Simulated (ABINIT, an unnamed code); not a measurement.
# A GW chain in ABINIT: TaNbAg2O6 (P4/mmm), part 2 of 3

How does a plane-wave GW calculation on TaNbAg2O6 (P4/mmm) run from the first input to the gap?

ABINIT 10.8.3; LDA and many-body steps on it, plane waves. Known limits of the many-body steps: not at the basis limit; d shell near the gap, gap tends to lie low; no spin-orbit coupling; coarse k mesh.

So far. Step 2 (Ground state): The gap is indirect, with the least direct gap 0.19 eV higher.

## (3) Bands along the symmetry lines

Level of this step: DFT, LDA, plane waves, norm-conserving pseudopotentials (ABINIT).

Levels along a band path, at the cheap level, show where the edges lie and whether the meshes to come will hold them.

Contents of run.abi:

```
acell 3*1.0 Angstrom
rprim 
  4.008597000000 0.000000000000 0.000000000000
  0.000000000000 4.008597000000 0.000000000000
  0.000000000000 0.000000000000 8.022233000000
ntypat 4
znucl 73 41 47 8
natom 10
typat 1 2 3 3 4 4 4 4 4 4
xred 
  0.500000000000 0.500000000000 0.500000000000
  0.500000000000 0.500000000000 0.000000000000
  0.000000000000 0.000000000000 0.750000000000
  0.000000000000 0.000000000000 0.250000000000
  0.500000000000 0.000000000000 0.000000000000
  0.500000000000 0.000000000000 0.500000000000
  0.500000000000 0.500000000000 0.748523000000
  0.500000000000 0.500000000000 0.251477000000
  0.000000000000 0.500000000000 0.000000000000
  0.000000000000 0.500000000000 0.500000000000
pp_dirpath "pseudos"
pseudos "Ta.upf, Nb.upf, Ag.upf, O.upf"
ecut 39
iscf -2
irdden 1
kptopt 0
nkpt 39
kpt 
  0.00000000 0.00000000 0.00000000
  0.00000000 0.12500000 0.00000000
  0.00000000 0.25000000 0.00000000
  0.00000000 0.37500000 0.00000000
  0.00000000 0.50000000 0.00000000
  0.12500000 0.50000000 0.00000000
  0.25000000 0.50000000 0.00000000
  0.37500000 0.50000000 0.00000000
  0.50000000 0.50000000 0.00000000
  0.37500000 0.37500000 0.00000000
  0.25000000 0.25000000 0.00000000
  0.12500000 0.12500000 0.00000000
  0.00000000 0.00000000 0.00000000
  0.00000000 0.00000000 0.12500000
  0.00000000 0.00000000 0.25000000
  0.00000000 0.00000000 0.37500000
  0.00000000 0.00000000 0.50000000
  0.00000000 0.12500000 0.50000000
  0.00000000 0.25000000 0.50000000
  0.00000000 0.37500000 0.50000000
  0.00000000 0.50000000 0.50000000
  0.12500000 0.50000000 0.50000000
  0.25000000 0.50000000 0.50000000
  0.37500000 0.50000000 0.50000000
  0.50000000 0.50000000 0.50000000
  0.37500000 0.37500000 0.50000000
  0.25000000 0.25000000 0.50000000
  0.12500000 0.12500000 0.50000000
  0.00000000 0.00000000 0.50000000
  0.00000000 0.50000000 0.00000000
  0.00000000 0.50000000 0.12500000
  0.00000000 0.50000000 0.25000000
  0.00000000 0.50000000 0.37500000
  0.00000000 0.50000000 0.50000000
  0.50000000 0.50000000 0.00000000
  0.50000000 0.50000000 0.12500000
  0.50000000 0.50000000 0.25000000
  0.50000000 0.50000000 0.37500000
  0.50000000 0.50000000 0.50000000
istwfk *1
nband 57
nbdbuf 2
tolwfr 1e-08
nstep 40
prtwf 0
prtvol 0
indata_prefix "in"
outdata_prefix "out"
tmpdata_prefix "tmp"
```

Launch:

```sh
$ OMP_NUM_THREADS=1 mpirun -n 4 abinit run.abi > log
```

Numbers of over 12 decimals in the logs are rounded to 6 here.

The program printed:

```text
.Version 10.8.3 of ABINIT. v10.8.2 released Aug 2026.

 Symmetries : space group P4/m m m (#123); Bravais tP (primitive tetrag.)
[... echo of the input left out ...]
== DATASET  1 ==================================================================
-   mpi_nproc: 4, omp_nthreads: 1 (-1 if OMP is not activated)

--- !DatasetInfo
iteration_state: {dtset: 1, }
dimensions: {natom: 10, nkpt: 39, mband: 57, nsppol: 1, nspinor: 1, nspden: 1, mpw: 10176, }
cutoff_energies: {ecut:  39.0, pawecutdg:  -1.0, }
electrons: {nelect:   1.00000000E+02, charge:   0.00000000E+00, occopt:   1.00000000E+00, tsmear:   1.00000000E-02, }

 Real(R)+Recip(G) space primitive vectors, cartesian coordinates (Bohr,Bohr^-1):
 R(1)=  7.5751505  0.0000000  0.0000000  G(1)=  0.1320106  0.0000000  0.0000000
 R(2)=  0.0000000  7.5751505  0.0000000  G(2)=  0.0000000  0.1320106  0.0000000
 R(3)=  0.0000000  0.0000000 15.1598233  G(3)=  0.0000000  0.0000000  0.0659638
 Unit cell volume ucvol=  8.6991470E+02 bohr^3
 Angles (23,13,12)=  9.00000000E+01  9.00000000E+01  9.00000000E+01 degrees

 getcut: wavevector=  0.0000  0.0000  0.0000  ngfft=  45  45  90
         ecut(hartree)=     39.000   => boxcut(ratio)=   2.06616

--- Pseudopotential description ------------------------------------------------
- Ta Generated using ONCVPSP code by D. R. Hamann
- 73.00000  13.00000  180309                  znucl, zion, pspdat
12 -1012 3 -1 1432                            pspcod,pspxc,lmax,lloc,mmax
     nproj     2     2     2     2
  pspatm : epsatm=   21.65286212
         --- l  ekb(1:nproj) -->
             0   11.831622    1.485322
             1    5.658098    0.820586
             2    1.819325    0.225059
[...]
pspatm: atomic psp has been read  and splines computed

- Nb Generated using ONCVPSP code by D. R. Hamann
- 41.00000  13.00000  180309                  znucl, zion, pspdat
12 -1012 2 -1 1640                            pspcod,pspxc,lmax,lloc,mmax
     nproj     2     2     2     0
  pspatm : epsatm=   15.61732872
         --- l  ekb(1:nproj) -->
[...]
pspatm: atomic psp has been read  and splines computed

- Ag Generated using ONCVPSP code by D. R. Hamann
- 47.00000  19.00000  180309                  znucl, zion, pspdat
12 -1012 2 -1 1484                            pspcod,pspxc,lmax,lloc,mmax
     nproj     2     2     2     0
  pspatm : epsatm=   27.75151743
         --- l  ekb(1:nproj) -->
[...]
pspatm: atomic psp has been read  and splines computed

- O Generated using ONCVPSP code by D. R. Hamann
-  8.00000   6.00000  201201                  znucl, zion, pspdat
12 -1012 2 -1 926                             pspcod,pspxc,lmax,lloc,mmax
     nproj     2     2     1     0
  pspatm : epsatm=    6.27558587
         --- l  ekb(1:nproj) -->
[...]
2   -1.033686
 pspatm: atomic psp has been read  and splines computed

[...]
2.0826E-01  2.0978E-01  3.5781E-01  3.5991E-01  3.6833E-01  3.6833E-01
[...]
--- !ResultsGS
iteration_state: {dtset: 1, }
comment   : Summary of ground state results
lattice_vectors:
- [  7.5751505,   0.0000000,   0.0000000, ]
- [  0.0000000,   7.5751505,   0.0000000, ]
- [  0.0000000,   0.0000000,  15.1598233, ]
lattice_lengths: [   7.57515,    7.57515,   15.15982, ]
lattice_angles: [ 90.000,  90.000,  90.000, ] # degrees, (23, 13, 12)
lattice_volume:   8.6991470E+02
convergence: {deltae:  0.000E+00, res2:  0.000E+00, residm:  9.991E-09, diffor:  0.000E+00, }
etotal    :  -5.36737618E+02
entropy   :   0.00000000E+00
fermie    :   2.14337168E-01
cartesian_stress_tensor: null
pressure_GPa: null
xred      :
- [  5.0000E-01,   5.0000E-01,   5.0000E-01, Ta]
- [  5.0000E-01,   5.0000E-01,   0.0000E+00, Nb]
- [  0.0000E+00,   0.0000E+00,   7.5000E-01, Ag]
- [  0.0000E+00,   0.0000E+00,   2.5000E-01, Ag]
- [  5.0000E-01,   0.0000E+00,   0.0000E+00,  O]
- [  5.0000E-01,   0.0000E+00,   5.0000E-01,  O]
- [  5.0000E-01,   5.0000E-01,   7.4852E-01,  O]
- [  5.0000E-01,   5.0000E-01,   2.5148E-01,  O]
- [  0.0000E+00,   5.0000E-01,   0.0000E+00,  O]
- [  0.0000E+00,   5.0000E-01,   5.0000E-01,  O]
cartesian_forces: null
force_length_stats: {min: null, max: null, mean: null, }

 Integrated electronic density in atomic spheres:
 ------------------------------------------------
 Atom  Sphere_radius  Integrated_density
[...]
================================================================================

 ----iterations are completed or convergence reached----

 Mean square residual over all n,k,spin=   58.189E-10; max=  99.908E-10
 reduced coordinates (array xred) for   10 atoms
[...]
0.000000000000      0.500000000000      0.000000000000
       0.000000000000      0.500000000000      0.500000000000

 cartesian coordinates (angstrom) at end:
    1      2.004298     2.004298     4.011116
    2      2.004298     2.004298     0.000000
    3      0.000000     0.000000     6.016675
[...]
9      0.000000     2.004298     0.000000
   10      0.000000     2.004298     4.011116
 length scales=  1.889726125908  1.889726125908  1.889726125908 bohr
              =  1.000000000000  1.000000000000  1.000000000000 angstroms
 prteigrs : about to open file out_EIG
 Eigenvalues (hartree) for nkpt=  39  k points:
 kpt#   1, nband= 57, wtk=  1.00000, kpt=  0.0000  0.0000  0.0000 (reduced coord)
[...]
kpt#   2, nband= 57, wtk=  1.00000, kpt=  0.0000  0.1250  0.0000 (reduced coord)
[...]
kpt#   3, nband= 57, wtk=  1.00000, kpt=  0.0000  0.2500  0.0000 (reduced coord)
[...]
kpt#  38, nband= 57, wtk=  1.00000, kpt=  0.5000  0.5000  0.3750 (reduced coord)
[...]
0.40661
 kpt#  39, nband= 57, wtk=  1.00000, kpt=  0.5000  0.5000  0.5000 (reduced coord)
[...]
0.16177    0.16178    0.16720    0.16744    0.19997    0.19997    0.20179    0.20179
   0.20826    0.20978    0.35781    0.35991    0.36833    0.36833    0.39665    0.40386
   0.40386

== END DATASET(S) ==============================================================
================================================================================

 -outvars: echo values of variables after computation  --------
            nband          57
             nkpt          39
          spgroup         123
 [... the other variables as echoed above ...]

 Calculation completed.
```

Numbers from this step:

* gap: 1.353 eV
* k of the valence top: 0, 0.5, 0
* k of the conduction bottom: 0, 0, 0
* least direct gap: 1.543 eV

The gap is 1.353 eV, as in the run before at this level.

Electronic bands along the path, in eV, zero at the top of the highest filled band:

| point | band 47 | band 48 | band 49 | band 50 | band 51 | band 52 | band 53 | band 54 |
| --- | --- | --- | --- | --- | --- | --- | --- | --- |
| Γ | -1.11 | -0.25 | -0.19 | -0.19 | 1.35 | 1.50 | 1.72 | 1.72 |
| halfway | -0.60 | -0.59 | -0.49 | -0.28 | 1.64 | 2.68 | 2.79 | 2.95 |
| X | -0.25 | -0.19 | -0.18 | 0.00 | 1.57 | 3.80 | 4.01 | 4.29 |
| halfway | -0.37 | -0.36 | -0.28 | -0.14 | 2.91 | 3.90 | 4.09 | 4.10 |
| M | -0.32 | -0.32 | -0.32 | 0.00 | 3.15 | 4.05 | 4.05 | 4.68 |
| halfway | -0.56 | -0.41 | -0.35 | -0.25 | 2.88 | 2.98 | 3.08 | 3.68 |
| Γ | -1.11 | -0.25 | -0.19 | -0.19 | 1.35 | 1.50 | 1.72 | 1.72 |
| halfway | -0.99 | -0.34 | -0.30 | -0.30 | 1.36 | 1.90 | 2.05 | 2.10 |
| Z | -0.61 | -0.59 | -0.58 | -0.58 | 1.36 | 2.05 | 2.65 | 2.65 |
| halfway | -0.65 | -0.63 | -0.56 | -0.56 | 2.63 | 2.67 | 2.98 | 3.35 |
| R | -0.49 | -0.48 | -0.29 | -0.28 | 2.62 | 3.42 | 3.80 | 4.04 |
| halfway | -0.36 | -0.35 | -0.26 | -0.24 | 3.26 | 4.00 | 4.01 | 4.13 |
| A | -0.34 | -0.34 | -0.17 | -0.12 | 3.90 | 3.96 | 4.19 | 4.19 |
| halfway | -0.23 | -0.23 | -0.23 | -0.22 | 2.86 | 3.01 | 3.42 | 3.82 |
| Z | -0.61 | -0.59 | -0.58 | -0.58 | 1.36 | 2.05 | 2.65 | 2.65 |
| jump to X | -0.25 | -0.19 | -0.18 | 0.00 | 1.57 | 3.80 | 4.01 | 4.29 |
| halfway | -0.37 | -0.33 | -0.28 | -0.10 | 2.00 | 3.80 | 3.96 | 4.02 |
| R | -0.49 | -0.48 | -0.29 | -0.28 | 2.62 | 3.42 | 3.80 | 4.04 |
| jump to M | -0.32 | -0.32 | -0.32 | 0.00 | 3.15 | 4.05 | 4.05 | 4.68 |
| halfway | -0.31 | -0.31 | -0.27 | -0.04 | 3.37 | 4.11 | 4.11 | 4.51 |
| A | -0.34 | -0.34 | -0.17 | -0.12 | 3.90 | 3.96 | 4.19 | 4.19 |

## (4) Empty states on the mesh, 2×2×1 mesh, 123 bands

The sums over transitions need many empty states on a uniform mesh; this step solves for them.

Contents of run.abi:

```
acell 3*1.0 Angstrom
rprim 
  4.008597000000 0.000000000000 0.000000000000
  0.000000000000 4.008597000000 0.000000000000
  0.000000000000 0.000000000000 8.022233000000
ntypat 4
znucl 73 41 47 8
natom 10
typat 1 2 3 3 4 4 4 4 4 4
xred 
  0.500000000000 0.500000000000 0.500000000000
  0.500000000000 0.500000000000 0.000000000000
  0.000000000000 0.000000000000 0.750000000000
  0.000000000000 0.000000000000 0.250000000000
  0.500000000000 0.000000000000 0.000000000000
  0.500000000000 0.000000000000 0.500000000000
  0.500000000000 0.500000000000 0.748523000000
  0.500000000000 0.500000000000 0.251477000000
  0.000000000000 0.500000000000 0.000000000000
  0.000000000000 0.500000000000 0.500000000000
pp_dirpath "pseudos"
pseudos "Ta.upf, Nb.upf, Ag.upf, O.upf"
ecut 39
ngkpt 2 2 1
nshiftk 1
shiftk 0 0 0
kptopt 1
chksymbreak 0
iscf -2
irdden 1
istwfk *1
nband 123
nbdbuf 10
tolwfr 1e-09
nstep 60
prtvol 0
indata_prefix "in"
outdata_prefix "out"
tmpdata_prefix "tmp"
```

The program printed:

```text
.Version 10.8.3 of ABINIT. v10.8.2 released Aug 2026.

 Symmetries : space group P4/m m m (#123); Bravais tP (primitive tetrag.)
[... echo of the input left out ...]
== DATASET  1 ==================================================================
-   mpi_nproc: 4, omp_nthreads: 1 (-1 if OMP is not activated)
-    --> not optimal distribution: autoparal keyword recommended in input file <--

--- !DatasetInfo
iteration_state: {dtset: 1, }
dimensions: {natom: 10, nkpt: 3, mband: 123, nsppol: 1, nspinor: 1, nspden: 1, mpw: 10142, }
cutoff_energies: {ecut:  39.0, pawecutdg:  -1.0, }
electrons: {nelect:   1.00000000E+02, charge:   0.00000000E+00, occopt:   1.00000000E+00, tsmear:   1.00000000E-02, }

 Real(R)+Recip(G) space primitive vectors, cartesian coordinates (Bohr,Bohr^-1):
 R(1)=  7.5751505  0.0000000  0.0000000  G(1)=  0.1320106  0.0000000  0.0000000
 R(2)=  0.0000000  7.5751505  0.0000000  G(2)=  0.0000000  0.1320106  0.0000000
 R(3)=  0.0000000  0.0000000 15.1598233  G(3)=  0.0000000  0.0000000  0.0659638
 Unit cell volume ucvol=  8.6991470E+02 bohr^3
 Angles (23,13,12)=  9.00000000E+01  9.00000000E+01  9.00000000E+01 degrees

 getcut: wavevector=  0.0000  0.0000  0.0000  ngfft=  45  45  90
         ecut(hartree)=     39.000   => boxcut(ratio)=   2.06616

--- Pseudopotential description ------------------------------------------------
- Ta Generated using ONCVPSP code by D. R. Hamann
- 73.00000  13.00000  180309                  znucl, zion, pspdat
12 -1012 3 -1 1432                            pspcod,pspxc,lmax,lloc,mmax
     nproj     2     2     2     2
  pspatm : epsatm=   21.65286212
         --- l  ekb(1:nproj) -->
             0   11.831622    1.485322
             1    5.658098    0.820586
             2    1.819325    0.225059
[...]
pspatm: atomic psp has been read  and splines computed

- Nb Generated using ONCVPSP code by D. R. Hamann
- 41.00000  13.00000  180309                  znucl, zion, pspdat
12 -1012 2 -1 1640                            pspcod,pspxc,lmax,lloc,mmax
     nproj     2     2     2     0
  pspatm : epsatm=   15.61732872
         --- l  ekb(1:nproj) -->
[...]
pspatm: atomic psp has been read  and splines computed

- Ag Generated using ONCVPSP code by D. R. Hamann
- 47.00000  19.00000  180309                  znucl, zion, pspdat
12 -1012 2 -1 1484                            pspcod,pspxc,lmax,lloc,mmax
     nproj     2     2     2     0
  pspatm : epsatm=   27.75151743
         --- l  ekb(1:nproj) -->
[...]
pspatm: atomic psp has been read  and splines computed

- O Generated using ONCVPSP code by D. R. Hamann
-  8.00000   6.00000  201201                  znucl, zion, pspdat
12 -1012 2 -1 926                             pspcod,pspxc,lmax,lloc,mmax
     nproj     2     2     1     0
  pspatm : epsatm=    6.27558587
         --- l  ekb(1:nproj) -->
[...]
-3.0509E+00 -3.0509E+00 -2.2797E+00 -1.8110E+00 -1.7133E+00 -1.7133E+00
 -1.7132E+00 -1.7132E+00 -1.7132E+00 -1.7132E+00 -1.0497E+00 -1.0477E+00
 -1.0477E+00 -9.3535E-01 -9.3373E-01 -9.3373E-01 -4.2747E-01 -4.1380E-01
[...]
1.3717E+00  1.3784E+00  1.3912E+00  1.3914E+00  1.4217E+00  1.4341E+00
  1.4341E+00  1.4400E+00  1.4412E+00  1.4504E+00  1.5011E+00  1.5140E+00
[...]
prteigrs : prtvol=0 or 1, do not print more k-points.

--- !ResultsGS
iteration_state: {dtset: 1, }
comment   : Summary of ground state results
lattice_vectors:
- [  7.5751505,   0.0000000,   0.0000000, ]
- [  0.0000000,   7.5751505,   0.0000000, ]
- [  0.0000000,   0.0000000,  15.1598233, ]
lattice_lengths: [   7.57515,    7.57515,   15.15982, ]
lattice_angles: [ 90.000,  90.000,  90.000, ] # degrees, (23, 13, 12)
lattice_volume:   8.6991470E+02
convergence: {deltae:  0.000E+00, res2:  0.000E+00, residm:  9.959E-10, diffor:  0.000E+00, }
etotal    :  -5.36737618E+02
entropy   :   0.00000000E+00
fermie    :   2.14337168E-01
cartesian_stress_tensor: null
pressure_GPa: null
xred      :
- [  5.0000E-01,   5.0000E-01,   5.0000E-01, Ta]
- [  5.0000E-01,   5.0000E-01,   0.0000E+00, Nb]
- [  0.0000E+00,   0.0000E+00,   7.5000E-01, Ag]
- [  0.0000E+00,   0.0000E+00,   2.5000E-01, Ag]
- [  5.0000E-01,   0.0000E+00,   0.0000E+00,  O]
- [  5.0000E-01,   0.0000E+00,   5.0000E-01,  O]
- [  5.0000E-01,   5.0000E-01,   7.4852E-01,  O]
- [  5.0000E-01,   5.0000E-01,   2.5148E-01,  O]
- [  0.0000E+00,   5.0000E-01,   0.0000E+00,  O]
- [  0.0000E+00,   5.0000E-01,   5.0000E-01,  O]
cartesian_forces: null
force_length_stats: {min: null, max: null, mean: null, }

 Integrated electronic density in atomic spheres:
 ------------------------------------------------
 Atom  Sphere_radius  Integrated_density
[...]
================================================================================

 ----iterations are completed or convergence reached----

 Mean square residual over all n,k,spin=   48.841E-11; max=  99.589E-11
 reduced coordinates (array xred) for   10 atoms
[...]
0.000000000000      0.500000000000      0.500000000000

 cartesian coordinates (angstrom) at end:
    1      2.004298     2.004298     4.011116
    2      2.004298     2.004298     0.000000
    3      0.000000     0.000000     6.016675
[...]
9      0.000000     2.004298     0.000000
   10      0.000000     2.004298     4.011116
 length scales=  1.889726125908  1.889726125908  1.889726125908 bohr
              =  1.000000000000  1.000000000000  1.000000000000 angstroms
 prteigrs : about to open file out_EIG
 Eigenvalues (hartree) for nkpt=   3  k points:
 kpt#   1, nband=123, wtk=  0.25000, kpt=  0.0000  0.0000  0.0000 (reduced coord)
[...]
1.33836    1.33924    1.33924    1.36612    1.37174    1.37836    1.39119    1.39139
   1.42170    1.43413    1.43413    1.43997    1.44124    1.45044    1.50114    1.51396
   1.51551    1.51741    1.52200
 prteigrs : prtvol=0 or 1, do not print more k-points.

== END DATASET(S) ==============================================================
================================================================================

 -outvars: echo values of variables after computation  --------
            nband         123
             nkpt           3
          spgroup         123
 [... the other variables as echoed above ...]

 Calculation completed.
```

This step gave:

```
gap                                                           : 1.353 eV
k of the valence top                                          : 0.5, 0, 0
k of the conduction bottom                                    : 0, 0, 0
least direct gap                                              : 1.543 eV
k points computed                                             : 3
lowest point of the top converged band, above the valence top : 31.36 eV
```

On this mesh the gap is 1.353 eV.

(Continued in part 3 of 3.)

[Paths, hosts, dates, memory and timing lines, banners, echoed tables and standing remarks are left out of the program output.]

[Logs are printed without paths, hosts, clocks, repeated set-up lines and the standing remarks that a program may print on its own settings, such as how far it seeks lower states.]

[Runs of the session that timed out or met a known fault of the program may be left out.]

[Hosts, paths, dates, database ids (printed as entryN), source tags and the programs' standing remarks are cut or masked in the printed files.]

[G0W0 gaps are taken among the corrected bands and points alone; a level outside them can change the order at an edge.]

[Where the unnamed code stands beside ABINIT at settings called matched, ABINIT's density can come from a denser mesh and the files from another edition; pairs whose starting gaps differed by over 0.03 eV were left out, so agreement reads better than it is.]
